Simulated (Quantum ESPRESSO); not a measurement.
## CuS2 (Villamaninite): which magnetic order is lowest

Aim: find out which collinear order of CuS2 (Villamaninite) costs least.

Calculated with Quantum ESPRESSO 7.5; LDA; plane waves with GBRV 1.5 LDA potentials, no spin-orbit coupling.

Report form: the programs' logs are mostly left out.

### 1. Set-up

It takes space group Pa-3 (No. 205, cubic). Conventional cell: a = 5.789 Å, b = 5.789 Å, c = 5.789 Å, α = 90.00°, β = 90.00°, γ = 90.00°. Nearest to Cu lie 6 S at 2.45 Å. Nearest to S lie 1 S at 2.03 Å and 3 Cu at 2.45 Å. Farther neighbours and most contacts between anions are not listed.

The cell comes from the Crystallography Open Database.

### 2. Start 1: ferro ++++

The signs are those of the starting moments on the seeded atoms, the atoms that are given a moment.

The input, pw.in:

```
&CONTROL
  calculation = 'scf'
  prefix = 'pwscf'
  outdir = './tmp'
  pseudo_dir = './pseudo'
  disk_io = 'nowf'
/
&SYSTEM
  ibrav = 0
  nat = 12
  ntyp = 2
  ecutwfc = 40
  ecutrho = 280
  nbnd = 81
  occupations = 'smearing'
  smearing = 'fd'
  degauss = 0.00367493
  nspin = 2
  starting_magnetization(1) = 0.0526
  starting_magnetization(2) = 0
/
&ELECTRONS
  conv_thr = 2.4d-08
  electron_maxstep = 150
  mixing_beta = 0.3
/
ATOMIC_SPECIES
Cu     63.5460 cu_lda_v1.2.uspp.F.UPF
S      32.0600 s_lda_v1.4.uspp.F.UPF
CELL_PARAMETERS angstrom
   5.7891000000    0.0000000000    0.0000000000
   0.0000000000    5.7891000000    0.0000000000
   0.0000000000    0.0000000000    5.7891000000
ATOMIC_POSITIONS crystal
Cu      0.0000000000    0.0000000000    0.0000000000
Cu      0.5000000000    0.0000000000    0.5000000000
Cu      0.5000000000    0.5000000000    0.0000000000
Cu      0.0000000000    0.5000000000    0.5000000000
S       0.3987800000    0.3987800000    0.3987800000
S       0.1012200000    0.6012200000    0.8987800000
S       0.8987800000    0.1012200000    0.6012200000
S       0.6012200000    0.8987800000    0.1012200000
S       0.6012200000    0.6012200000    0.6012200000
S       0.8987800000    0.3987800000    0.1012200000
S       0.1012200000    0.8987800000    0.3987800000
S       0.3987800000    0.1012200000    0.8987800000
K_POINTS automatic
4 4 4 0 0 0
```

Command:

```
$ OMP_NUM_THREADS=1 mpirun -n 4 pw.x -nk 4 -in pw.in > pw.out
```

Elapsed: 2.8 min, on 4 MPI ranks of Arm Neoverse V1, shared host; peak memory 0.94 GiB.

The spin moment in the atom's sphere vanishes on all atoms.

Read from the output:

| Quantity | Value |
| --- | --- |
| smearing term TS | 0.04394 eV |
| magnetization | 0 μB |
| absolute magnetization | 0 μB |
| final state | non-magnetic |

### 3. Start 2: antiferro ++−−

pw.in, as its differences from that of step 2:

```diff
@@ -10,6 +10,6 @@
   nat = 12
-  ntyp = 2
+  ntyp = 3
   ecutwfc = 40
   ecutrho = 280
-  nbnd = 81
+  nbnd = 79
   occupations = 'smearing'
@@ -19,3 +19,4 @@
   starting_magnetization(1) = 0.0526
-  starting_magnetization(2) = 0
+  starting_magnetization(2) = -0.0526
+  starting_magnetization(3) = 0
 /
@@ -27,3 +28,4 @@
 ATOMIC_SPECIES
-Cu     63.5460 cu_lda_v1.2.uspp.F.UPF
+Cu1    63.5460 cu_lda_v1.2.uspp.F.UPF
+Cu2    63.5460 cu_lda_v1.2.uspp.F.UPF
 S      32.0600 s_lda_v1.4.uspp.F.UPF
@@ -34,6 +36,6 @@
 ATOMIC_POSITIONS crystal
-Cu      0.0000000000    0.0000000000    0.0000000000
-Cu      0.5000000000    0.0000000000    0.5000000000
-Cu      0.5000000000    0.5000000000    0.0000000000
-Cu      0.0000000000    0.5000000000    0.5000000000
+Cu1     0.0000000000    0.0000000000    0.0000000000
+Cu1     0.5000000000    0.0000000000    0.5000000000
+Cu2     0.5000000000    0.5000000000    0.0000000000
+Cu2     0.0000000000    0.5000000000    0.5000000000
 S       0.3987800000    0.3987800000    0.3987800000
```

Wall time 6.1 min (4 MPI ranks); peak memory 1.2 GiB; 24 min of CPU time.

The spin moment in the atom's sphere vanishes on all atoms.

Numbers from this step:

```
smearing term TS       : 0.04394 eV
magnetization          : 0 μB
absolute magnetization : 0 μB
final state            : non-magnetic
```

### 4. Run 3, typed as ferri +++−

pw.in, as its differences from that of step 3:

```diff
@@ -13,3 +13,3 @@
   ecutrho = 280
-  nbnd = 79
+  nbnd = 80
   occupations = 'smearing'
@@ -38,3 +38,3 @@
 Cu1     0.5000000000    0.0000000000    0.5000000000
-Cu2     0.5000000000    0.5000000000    0.0000000000
+Cu1     0.5000000000    0.5000000000    0.0000000000
 Cu2     0.0000000000    0.5000000000    0.5000000000
```

Wall time 2.6 min (4 MPI ranks); peak memory 1 GiB.

The spin moment in the atom's sphere vanishes on all atoms.

Read from the output:

* smearing term TS: 0.04394 eV
* magnetization: 0 μB
* absolute magnetization: 0 μB
* final state: non-magnetic

### 5. Energies of the orders

An order is kept where moments of 0.15 μB or more survive with the typed signs; meshes match where a doubled cell samples the same k points as the first cell.

Orders:

```tsv
start	final state	typed order kept	energy over the lowest (meV a seeded atom)	largest site moment (μB)	net moment (μB a cell of the first run)	mesh matched	CPU time (s)
ferro ++++	non-magnetic	no	0	0	0	yes	672.4
antiferro ++--	non-magnetic	no	0	0	0	yes	1464
ferri +++-	non-magnetic	no	0	0	0	yes	616.4
```

### 6. Summary of results

```
lowest state found  : non-magnetic (from ferro ++++, antiferro ++-- and ferri +++-)
largest site moment : 0 μB
```

In words: The lowest state carries no moment, and no start kept one. This is the lowest of 3 collinear or spinless starts, no proof of the ground state. No Hubbard term acts here. In such compounds local and semilocal functionals without one often delocalise the d electrons, and can shrink or lose moments and miss the size, sign and order of the couplings.

[Logs and program files are shortened in this print: banners, set-up blocks, solver, clock and traceback lines can be left out without a mark of their own.]

[Logs are printed without paths, hosts, clocks, repeated set-up lines and the standing remarks that a program may print on its own settings, such as how far it seeks lower states.]

[Hosts, paths, dates, database ids (printed as entryN), source tags and the programs' standing remarks are cut or masked in the printed files.]

[Where a cell is said to come from a database of computed structures, the database is the Materials Project.]
